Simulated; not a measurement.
# S_F in NaAsF6 (R-3), charge −1

Aim: the structure, spin and electronic states of S_F in NaAsF6 (R-3) with charge −1. The model is a cell of 64 host atoms with 1 F taken out and 1 S put in.

Main program and level: unnamed code; plane-wave PAW DFT, PBEsol; relaxation and single points of a defect supercell at fixed charge in a uniform background.

**1. The structure**

The cell holds 64 atoms: 8 Na, 8 As, 47 F and 1 S. Its edges and angles: a = 11.316 Å, b = 11.316 Å, c = 11.316 Å, α = 56.8°, β = 56.8°, γ = 56.8°. It derives from NaAsF6 (space group R-3). Nearest the centre at fractional (0.448, 0.341, 0.605): S12 at 0.00 Å, As58 at 1.75 Å, Na9 at 2.32 Å, F21 at 2.47 Å, F35 at 2.47 Å, F30 at 2.48 Å, F48 at 2.48 Å, F47 at 3.26 Å. The cell carries charge −1.

As a file:

```xyz
64
Lattice="5.3804 3.1064 9.4577 -5.3804 3.1064 9.4577 0.0000 -6.2128 9.4577" Properties=species:S:1:pos:R:3 pbc="T T T"
Na    0.0000    0.0000    7.0933
As    0.0000    0.0000    0.0000
F    -1.8469   -0.3999    8.4471
F     0.5771    1.7994    8.4471
F     1.2698   -1.3995    8.4471
F     1.8469    0.3999    5.7396
F    -0.5771   -1.7994    5.7396
F    -1.2698    1.3995    5.7396
Na    0.0000   -3.1064   11.8222
As    0.0000   -3.1064    4.7289
F    -1.8469   -3.5063   13.1759
S     0.5771   -1.3070   13.1759
F     1.2698   -4.5059   13.1759
F     1.8469   -2.7065   10.4684
F    -0.5771   -4.9058   10.4684
F    -1.2698   -1.7069   10.4684
Na   -2.6902    1.5532   11.8222
As   -2.6902    1.5532    4.7289
F    -4.5371    1.1533   13.1759
F    -2.1131    3.3526   13.1759
F    -1.4205    0.1537   13.1759
F    -0.8433    1.9531   10.4684
F    -3.2674   -0.2462   10.4684
F    -3.9600    2.9527   10.4684
Na   -2.6902   -1.5532   16.5510
As   -2.6902   -1.5532    9.4577
F    -4.5371   -1.9531   17.9048
F    -2.1131    0.2462   17.9048
F    -1.4205   -2.9527   17.9048
F    -0.8433   -1.1533   15.1973
F    -3.2674   -3.3526   15.1973
F    -3.9600   -0.1537   15.1973
Na    2.6902    1.5532   11.8222
As    2.6902    1.5532    4.7289
F     0.8433    1.1533   13.1759
F     3.2674    3.3526   13.1759
F     3.9600    0.1537   13.1759
F     4.5371    1.9531   10.4684
F     2.1131   -0.2462   10.4684
F     1.4205    2.9527   10.4684
Na    2.6902   -1.5532   16.5510
As    2.6902   -1.5532    9.4577
F     0.8433   -1.9531   17.9048
F     3.2674    0.2462   17.9048
F     3.9600   -2.9527   17.9048
F     4.5371   -1.1533   15.1973
F     2.1131   -3.3526   15.1973
F     1.4205   -0.1537   15.1973
Na    0.0000    3.1064   16.5510
As    0.0000    3.1064    9.4577
F    -1.8469    2.7065   17.9048
F     0.5771    4.9058   17.9048
F     1.2698    1.7069   17.9048
F     1.8469    3.5063   15.1973
F    -0.5771    1.3070   15.1973
F    -1.2698    4.5059   15.1973
Na    0.0000    0.0000   21.2799
As    0.0000    0.0000   14.1866
F    -1.8469   -0.3999   22.6337
F     0.5771    1.7994   22.6337
F     1.2698   -1.3995   22.6337
F     1.8469    0.3999   19.9262
F    -0.5771   -1.7994   19.9262
F    -1.2698    1.3995   19.9262
```

Screening for the image-charge correction: ε∞ = 1.84, ε0 = (3.75, 3.75, 3.97), from a response run on this crystal (DFPT, PBEsol) at that run's own cell.

The cell's shortest repeat is 10.8 Å.

**2. Relaxing the atoms, PBEsol**

Each atom starts 0.05 Å or so off its site in a random direction. Forces are taken at one point at (¼, ¼, ¼). The cell holds 1 electron more than the neutral one, with a uniform background that keeps it neutral on the whole.

File qm1.relax/input.yaml:

```yaml
crystal:
  lattice:
    - [2.69022028, 1.5531994, 4.72887129]
    - [-2.69022028, 1.5531994, 4.72887129]
    - [0.0, -3.10639881, 4.72887129]
  atoms:
    - { symbol: Na, position: [0.5, 0.5, 0.5] }
    - { symbol: As, position: [0.0, 0.0, 0.0] }
    - { symbol: F, position: [0.20925156, 0.895778, 0.68124526] }
    - { symbol: F, position: [0.895778, 0.68124526, 0.20925156] }
    - { symbol: F, position: [0.68124526, 0.20925156, 0.895778] }
    - { symbol: F, position: [0.79074844, 0.104222, 0.31875474] }
    - { symbol: F, position: [0.104222, 0.31875474, 0.79074844] }
    - { symbol: F, position: [0.31875474, 0.79074844, 0.104222] }
  supercell: [2, 2, 2]
  defects: [{ substitution: { at: 11, symbol: S } }]
total_charge: -1
basis:
  ecutwfc: 420
  xc_grid: 2
hamiltonian:
  xc: pbesol
kpoints:
  mp_grid: { grid: [1, 1, 1], shift: [0.25, 0.25, 0.25] }
scf:
  occupations: { method: fixed }
  max_iter: 100
output:
  forces: true
  charged_corrections: { epsilon: 1.84, static_epsilon: [3.75, 3.75, 3.97] }
relax:
  f_tol: 0.02
  max_steps: 80
  random_displacement: { amplitude: 0.05, seed: 3909 }
checkpoint:
  write: "../qm1.relax.run"
  compress: false
  write_wavefunctions: true
  write_every: 100000
```

On the command line:

```console
dft run input.yaml --threads 4 --pin off --max-ram 7536MiB --backend cpu --events-out ev --progress --plain --runs-dir out
```

Numbers of over 12 decimals in the logs are rounded to 6 here.

The log of the run:

```text
[... repeated set-up lines and file paths are left out, and long positions are rounded to six places ...]
Engine: dft, aarch64-unknown-linux-gnu
Pseudopotentials: kind: paw
Pseudopotential: Na, paw, valence charge 9, recommended cutoff 420 eV (normal), Na.paw
Pseudopotential: As, paw, valence charge 15, recommended cutoff 420 eV (normal), As.paw
Pseudopotential: F, paw, valence charge 7, recommended cutoff 420 eV (normal), F.paw
Pseudopotential: S, paw, valence charge 6, recommended cutoff 420 eV (normal), S.paw
Functional definition: PBEsol
  exchange = pbesol_x
  correlation = pbesol_c
Crystal: 64 atoms, lattice volume = 948.449 Å³
Basis set: ecut = 420 eV, 18487 PW (Γ), exchange–correlation on 160×160×160 points (8 copies of the dense FFT grid, shifted against one another)
Bands: 328, of which v1, the nominal top of the filled ones, is band 264 counted from 1 (263 counted from 0)
Symmetry: 1 space group operations
k-points: 1
Non-local potential: Na, projectors of the file, l = 0: 3, l = 1: 2, l = 2: 1
Non-local potential: As, projectors of the file, l = 0: 2, l = 1: 2, l = 2: 3, l = 3: 1
Non-local potential: F, projectors of the file, l = 0: 2, l = 1: 2, l = 2: 1
Non-local potential: S, projectors of the file, l = 0: 2, l = 1: 2, l = 2: 2
PAW form: soft (Blöchl's): semilocal exchange-correlation on the pseudo side does not see the compensation charge
PAW frozen core: Na, regenerated for the run's functional, and the local potential with it (the file was generated under x = pbe(κ = 0.804, μ = 0.219515), c = pbe(β = 0.066725))
PAW frozen core: As, regenerated for the run's functional, and the local potential with it (the file was generated under x = pbe(κ = 0.804, μ = 0.219515), c = pbe(β = 0.066725))
PAW frozen core: F, regenerated for the run's functional, and the local potential with it (the file was generated under x = pbe(κ = 0.804, μ = 0.219515), c = pbe(β = 0.066725))
PAW frozen core: S, regenerated for the run's functional, and the local potential with it (the file was generated under x = pbe(κ = 0.804, μ = 0.219515), c = pbe(β = 0.066725))
PAW one-centre angular grid: Na, 110 points (default); XC on 64 Gauss nodes
PAW one-centre angular grid: As, 590 points (default); XC on 64 Gauss nodes
PAW one-centre angular grid: F, 110 points (default); XC on 64 Gauss nodes
PAW one-centre angular grid: S, 110 points (default); XC on 64 Gauss nodes
Initial density: superposition of atomic densities (neutral atoms scaled as one to the charged cell's electrons: chi_scale 0, normalization atom), corrected by the library's trained network
Initial wavefunctions: pseudopotential atomic-orbital guess
Functional: x = pbesol(κ = 0.804, μ = 0.123457), c = pbesol(β = 0.046)
SCF iter   1: F=—  HF=-88828.528511 eV  |F-HF|=—  |Δ(HF+E_count)|=         —  Δρ=1.85e-2  dr2=4.66e0  ethr=1.77e-3  ⟨swp⟩=4.0  Hψ=1101  notcnv=0  defer=59
preconditioner: auto → Resta (q_TF=auto, 2.475 Å⁻¹)  ε∞=2.6  [insulator: Δε(μ)=3.349 eV  Ē_g=19.546 eV  n_scr=258 (ndim 8)  ℏωp=25.1 eV  f_vac=0.321  ε∞_Penn≈2.6]
SCF iter   2: F=—  HF=-88826.956449 eV  |F-HF|=—  |Δ(HF+E_count)|=    1.57e0  Δρ=4.72e-3  dr2=8.34e-1  ethr=8.83e-4  ⟨swp⟩=2.0  Hψ=504  notcnv=0  defer=57
SCF iter   3: F=—  HF=-88826.650792 eV  |F-HF|=—  |Δ(HF+E_count)|=   3.06e-1  Δρ=2.75e-3  dr2=1.55e-1  ethr=1.58e-4  ⟨swp⟩=2.0  Hψ=492  notcnv=0  defer=61
SCF iter   4: F=—  HF=-88826.599551 eV  |F-HF|=—  |Δ(HF+E_count)|=   5.12e-2  Δρ=1.45e-3  dr2=2.37e-2  ethr=2.94e-5  ⟨swp⟩=2.0  Hψ=502  notcnv=0  defer=62
SCF iter   5: F=—  HF=-88826.598783 eV  |F-HF|=—  |Δ(HF+E_count)|=   7.68e-4  Δρ=7.06e-4  dr2=1.22e-2  ethr=4.49e-6  ⟨swp⟩=3.0  Hψ=664  notcnv=0  defer=62
SCF iter   6: F=—  HF=-88826.595580 eV  |F-HF|=—  |Δ(HF+E_count)|=   3.20e-3  Δρ=2.11e-4  dr2=4.86e-4  ethr=2.32e-6  ⟨swp⟩=2.0  Hψ=529  notcnv=0  defer=62
SCF iter   7: F=—  HF=-88826.595962 eV  |F-HF|=—  |Δ(HF+E_count)|=   3.83e-4  Δρ=1.70e-4  dr2=1.81e-4  ethr=9.20e-8  ⟨swp⟩=2.0  Hψ=608  notcnv=0  defer=57
SCF iter   8: F=-88826.595952 eV  HF=-88826.595943 eV  |F-HF|=8.42e-6  |Δ(HF+E_count)|=   1.91e-5  Δρ=2.98e-5  dr2=8.82e-6  ethr=1.89e-9  ⟨swp⟩=3.0  Hψ=1205  notcnv=0
SCF 1 converged in 8 iterations: F = -88826.595952 eV  dr2 = 8.82e-6
  greatest PAW one-centre occupation: 1.000 electrons in one spin orbital (limit 2), on the As atom at site 57 (counted from 0), in its partial waves of l = 2
relax step   1: F+E_penalty+E_count = -88826.59595155 eV  Δ(F+E_penalty+E_count) = +0.000e0 eV  max|allowed force component| = 1.200e1 eV/Å  Δτ_max = 0.0000 Å  (8 SCF iters, dr2 threshold 1.00e-5 eV, accepted)
[... the SCF cycles and remarks between the steps are left out from here to the last step ...]
relax step   2: F+E_penalty+E_count = -88829.82189285 eV  Δ(F+E_penalty+E_count) = -3.226e0 eV  max|allowed force component| = 2.370e0 eV/Å  Δτ_max = 0.1949 Å  (6 SCF iters, dr2 threshold 1.00e-4 eV, accepted)
relax step   3: F+E_penalty+E_count = -88831.31669757 eV  Δ(F+E_penalty+E_count) = -1.495e0 eV  max|allowed force component| = 8.755e-1 eV/Å  Δτ_max = 0.1936 Å  (6 SCF iters, dr2 threshold 1.00e-4 eV, accepted)
relax step   4: F+E_penalty+E_count = -88831.68058479 eV  Δ(F+E_penalty+E_count) = -3.639e-1 eV  max|allowed force component| = 5.224e-1 eV/Å  Δτ_max = 0.2000 Å  (7 SCF iters, dr2 threshold 4.79e-5 eV, accepted)
relax step   5: F+E_penalty+E_count = -88831.89932171 eV  Δ(F+E_penalty+E_count) = -2.187e-1 eV  max|allowed force component| = 2.809e-1 eV/Å  Δτ_max = 0.1947 Å  (7 SCF iters, dr2 threshold 3.72e-5 eV, accepted)
relax step   6: F+E_penalty+E_count = -88832.00600276 eV  Δ(F+E_penalty+E_count) = -1.067e-1 eV  max|allowed force component| = 3.276e-1 eV/Å  Δτ_max = 0.1950 Å  (7 SCF iters, dr2 threshold 2.28e-5 eV, accepted)
relax step   7: F+E_penalty+E_count = -88832.06460603 eV  Δ(F+E_penalty+E_count) = -5.860e-2 eV  max|allowed force component| = 2.985e-1 eV/Å  Δτ_max = 0.1588 Å  (7 SCF iters, dr2 threshold 3.10e-5 eV, accepted)
relax step   8: F+E_penalty+E_count = -88832.12464007 eV  Δ(F+E_penalty+E_count) = -6.003e-2 eV  max|allowed force component| = 1.228e-1 eV/Å  Δτ_max = 0.1909 Å  (6 SCF iters, dr2 threshold 7.40e-5 eV, accepted)
relax step   9: F+E_penalty+E_count = -88832.13771187 eV  Δ(F+E_penalty+E_count) = -1.307e-2 eV  max|allowed force component| = 1.212e-1 eV/Å  Δτ_max = 0.0739 Å  (7 SCF iters, dr2 threshold 2.56e-6 eV, accepted)
relax step  10: F+E_penalty+E_count = -88832.14305783 eV  Δ(F+E_penalty+E_count) = -5.346e-3 eV  max|allowed force component| = 1.713e-2 eV/Å  Δτ_max = 0.0333 Å  (6 SCF iters, dr2 threshold 2.49e-6 eV, accepted)
iter 1 solved again at ethr=2.78e-10 eV; its pass at ethr=3.10e-3 eV (dr2=1.47e-6 eV) is discarded
SCF iter   1: F=—  HF=-88832.143043 eV  |F-HF|=—  |Δ(HF+E_count)|=         —  Δρ=1.44e-5  dr2=1.47e-6  ethr=2.78e-10  ⟨swp⟩=1.0  Hψ=804  notcnv=0  defer=56
SCF iter   2: F=—  HF=-88832.143058 eV  |F-HF|=—  |Δ(HF+E_count)|=   1.48e-5  Δρ=6.35e-6  dr2=3.83e-7  ethr=2.78e-10  ⟨swp⟩=2.0  Hψ=530  notcnv=0  defer=56
SCF iter   3: F=—  HF=-88832.143058 eV  |F-HF|=—  |Δ(HF+E_count)|=   1.42e-7  Δρ=3.40e-6  dr2=1.50e-7  ethr=1.89e-11  ⟨swp⟩=4.0  Hψ=880  notcnv=0
SCF iter   4: F=-88832.143058 eV  HF=-88832.143058 eV  |F-HF|=5.53e-9  |Δ(HF+E_count)|=   1.28e-7  Δρ=1.19e-6  dr2=8.90e-9  ethr=1.89e-11  ⟨swp⟩=4.0  Hψ=859  notcnv=0
SCF 11 converged in 4 iterations: F = -88832.143058 eV  dr2 = 8.90e-9
relax step  11: F+E_penalty+E_count = -88832.14305848 eV  Δ(F+E_penalty+E_count) = -6.565e-7 eV  max|allowed force component| = 1.725e-2 eV/Å  Δτ_max = 0.0000 Å  (4 SCF iters, accepted)
NSCF: frozen V_eff on 1 k-points
the band table was solved once a step of the walk had ended and its energy, with any forces and stress, was formed, with the checks that follow a solve (1337 applications of the Hamiltonian). They found nothing against the state; [...]
SCF converged after 4 iterations
Free energy (F): -88832.143058 eV
Harris-Foulkes:  -88832.143058 eV  (|F-HF|=5.53e-9)
Internal energy: -88832.143058 eV  (E = F + TS)
E sigma→0 (E₀):  -88832.143058 eV
Fermi energy:    2.533473 eV
--- Per-component energies (eV) ---
  E_band       = -7411.963846
  E_kinetic    = 11596.956571
  E_local      = -67304.068940  (includes V_loc(G=0)·N_el)
  E_nonlocal   = -850.653200
  E_hartree    = 28347.232810
  E_xc         = -4704.659446
  E_vxc        = -5856.968796  (∫ρ·V_xc dr)
  E_paw        = -26138.385406  (= ΣΔE_a)
  E_vpaw       = -1691.792121  (= ΣTr[D̂ρ^β])
  E_aug_tail   = 0.095776  (compensation charges beyond the density's cutoff)
  E_ewald      = -29788.886956
  E_core_change = 10.225733  (= ΣΔE_core)
  E_smearing   = -0.000000  (= −TS)
  E_closure    = -0.000000  (closes the sum)
  E_deformation_potential = -9.520006  (in the stress; not in F)
  Σ components = -88832.143058   (vs F -88832.143058, Δ=0.00e0)
--- Forces (eV/Å), atoms counted from 1 ---
  atom   1  Na     0.00032906     0.00352004     0.00427242
  atom   2  As    -0.00700778     0.00305937     0.00060876
  [... 6 atoms left out ...]
  atom   9  Na    -0.01123044    -0.00408365    -0.00799336
  [... 1 atom left out ...]
  atom  11  F      0.00426135     0.00370325    -0.00350269
  atom  12  S     -0.00917839     0.01051596     0.00686152
  atom  13  F     -0.00355258    -0.00000650     0.00052555
  [... 7 atoms left out ...]
  atom  21  F      0.00783412    -0.00533467     0.00150505
  [... 8 atoms left out ...]
  atom  30  F      0.00399360     0.00423978    -0.00605833
  [... 4 atoms left out ...]
  atom  35  F      0.00117097    -0.00578267    -0.00363725
  [... 11 atoms left out ...]
  atom  47  F     -0.00274020     0.00427408     0.00245263
  atom  48  F     -0.00509420     0.00678608     0.00970954
  [... 9 atoms left out ...]
  atom  58  As     0.01642273    -0.01724956     0.00211987
  [... 6 atoms left out ...]
  max |Σ_I F_I| component: 3.42e-5 eV/Å
--- Charged-cell corrections in eV (Makov–Payne, q = -1.000 e, ε = [3.750, 3.750, 3.970]) ---
  F (periodic)     = -88832.143058  (uncorrected; the corrections below are reported, never added to it)
  E_corr1          = +0.553618  (monopole, q²α_M/2ε̄L, of the cell on which ε is isotropic)
  F Makov-Payne    = -88831.589441  (F + E_corr1; no measured alignment; for a localised charge, not one spread in a band: unchecked)
  no potential alignment in this run, which stands beside a crystal: run the host's input off dft write-host-input, and read the two finished runs by dft place-levels (neither reads a slab, a wire or a sheet, whose cell leaves a vacuum)
--- Band table (eV) ---
  k-point 0: bands = ["-47.7149", "-47.6533", "-47.3927", "-47.3241", [... 320 left out ...] "13.5957", "13.6861", "13.7735", "13.8074"]
--- Relaxed structure (11 steps of the walk, 11 accepted, 0 SCFs on fresh bases) ---
  F+E_penalty+E_count = -88832.14305848 eV   max|allowed force component| = 1.725e-2 eV/Å
  atoms:
    - { symbol: Na, position: [0.253917, 0.243042, 0.251079] }
    - { symbol: As, position: [-0.008438, 0.000103, 0.006594] }
    [... 6 atoms left out ...]
    - { symbol: Na, position: [0.257716, 0.250397, 0.747823] }
    [... 1 atom left out ...]
    - { symbol: F, position: [0.098787, 0.441284, 0.846233] }
    - { symbol: S, position: [0.535648, 0.287535, 0.587049] }
    - { symbol: F, position: [0.349131, 0.108502, 0.947181] }
    [... 7 atoms left out ...]
    - { symbol: F, position: [0.320017, 0.591958, 0.464919] }
    [... 8 atoms left out ...]
    - { symbol: F, position: [0.397214, 0.561197, 0.657541] }
    [... 4 atoms left out ...]
    - { symbol: F, position: [0.596944, 0.524881, 0.290081] }
    [... 11 atoms left out ...]
    - { symbol: F, position: [0.562850, 0.145688, 0.917670] }
    - { symbol: F, position: [0.673932, 0.497223, 0.482520] }
    [... 9 atoms left out ...]
    - { symbol: As, position: [0.497279, 0.524012, 0.483007] }
    [... 6 atoms left out ...]
```

The job ended after 2.4 min (4 threads of Arm Neoverse V1, shared host; peak memory 2.1 GiB; 9.2 min of CPU time).

Relaxation path:

```csv
step,energy less that of the first step (eV),largest force component (eV/Å)
1,0.0000,11.9958
2,-3.2259,2.3704
3,-4.7207,0.8755
4,-5.0846,0.5224
5,-5.3034,0.2809
6,-5.4101,0.3276
7,-5.4687,0.2985
8,-5.5287,0.1228
9,-5.5418,0.1212
10,-5.5471,0.0171
11,-5.5471,0.0172
```

The atoms that moved most (Å, from the sites as typed, ahead of the random displacement, the mean shift of all atoms taken out):

```csv
atom,dx,dy,dz,length
F48,-0.474,0.790,0.447,1.024
S12,0.754,0.213,0.166,0.801
F55,-0.709,-0.034,-0.144,0.725
F35,-0.460,0.526,0.182,0.722
Na41,-0.383,0.297,-0.461,0.669
Na33,-0.381,-0.208,0.232,0.492
Na49,0.008,-0.367,-0.209,0.422
F37,0.216,0.151,-0.178,0.318
```

The largest force component ends at 0.0172 eV/Å, within the tolerance of 0.02 eV/Å. The energy fell by 5.55 eV, counted from the randomly displaced start.

Neighbours of S12 at the end:

```csv
atom,distance (Å)
As58,2.138
Na9,2.778
F48,2.906
Na41,2.921
Na33,2.927
F35,2.930
F30,2.950
F21,3.000
```

(Part 1 of 2 ends here.)

[Logs are printed without paths, hosts, clocks, repeated set-up lines and the standing remarks that a program may print on its own settings, such as how far it seeks lower states.]

[Hosts, paths, dates, database ids (printed as entryN), source tags and the programs' standing remarks are cut or masked in the printed files.]

[A defect's name tells the site on which it was built; relaxed atoms can leave that site.]

[For some hosts the program warned that the k-mesh of the response run may be too coarse for force constants and the static dielectric constant; such warnings are not shown here.]
